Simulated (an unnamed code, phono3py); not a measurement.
## AlAs: lattice thermal conductivity, RTA xx against temperature, fitted and tested on a withheld row

System: AlAs, 1 Al and 1 As in the cell, space group F-43m. Cell as run: a = 3.980, b = 3.980, c = 3.980 Å, angles 60.0, 60.0, 60.0°, 2 atoms. From the study “AlAs (F-43m): lattice thermal conductivity”.

Method: DFT LDA, scalar-relativistic, plane waves, PAW; PAW set soft_1 (unnamed code). Settings shared by all rows: cutoff 420 eV, 6×6×6 k-mesh, fixed occupations, search for lower states off, third order supercell 3×3×3, pair cutoff 4.817 Å, distances inside cutoff 3, atoms in the supercell 54, q-mesh of the transport sums 19×19×19, isotopes natural, dipole term asked on, 6×6×6 q-mesh, PAW set soft 1. The program's warnings: phonon interpolation lacks quadrupole term, rigid motions undeclared and third order batch solves more supercells. A measured thermal conductivity near room temperature is 98 W/m/K (arXiv:1611.05714); the calculated 87.6 W/m/K differs by -11 %. Missing scattering can't explain a value that is too low; the supercell, the cutoff, the meshes, the functional and the use of 0 K frequencies can. The conductivities include the coherence part between close branches; the shares for grains, isotopes, branches and paths are of the relaxation-time populations alone. Cubic couplings among atoms farther apart than the pair cutoff are dropped, and neither the cutoff nor the q-mesh was shown to be converged here.

Computed values, one withheld:

```tsv
temperature (K)	lattice thermal conductivity, RTA xx (W/m/K)
100	357.5
150	197.3
200	138.3
300	88.1
400	?
500	51.8
600	43.0
800	32.2
```

Q: Fit the rows given and predict the lattice thermal conductivity, RTA xx at temperature = 400 K.

**Law.** When phonons scatter mainly on other phonons, their number grows with T and κ falls roughly as 1/T at high temperature, a straight line of ln κ against ln T. Only rows from 300 K up are used. In symbols, ln κ = c0 + c1 ln T, with lattice thermal conductivity, RTA xx in W/m/K.

**Fit.** Least squares on 4 rows: the means are 6.24998 for ln T and 3.91478 for ln κ; the sums about the means are Sxx = 0.510044 and Sxy = -0.524052. So c1 = Sxy/Sxx = -1.0275 and c0 = 3.91478 − c1 × 6.24998 = 10.336.

```tsv
temperature (K)	ln T	ln κ	computed	fit	computed − fit
300	5.7038	4.4785	88.1	87.82	0.28
500	6.2146	3.9474	51.8	51.96	-0.16
600	6.3969	3.7612	43.0	43.09	-0.09
800	6.6846	3.4720	32.2	32.06	0.14
```

The exponent is c1 = -1.03, against −1 for the simple law.

**Prediction.** At temperature = 400 K, ln T = 5.9915, the fit gives ln κ = 4.1797, so the law predicts 65.35 W/m/K. The computed value is 65.1 W/m/K, 0.25 below the prediction (0.4 % of it). The row lies between fitted rows, so this is an interpolation.

The run (unnamed code, finite-displacement phonons and thermal conductivity, LDA, AlAs, 2 atoms in the unit cell, k-mesh 6×6×6, cutoff 420 eV, q-mesh 6×6×6, third-order supercell 3×3×3, dense mesh 19×19×19) took 57 min on 8 threads of Arm Neoverse V1, shared host.

[Logs are printed without paths, hosts, clocks, repeated set-up lines and the standing remarks that a program may print on its own settings, such as how far it seeks lower states.]

[Hosts, paths, dates, database ids (printed as entryN), source tags and the programs' standing remarks are cut or masked in the printed files.]

[A step with changed settings may run another functional than the one named; its input shows which.]
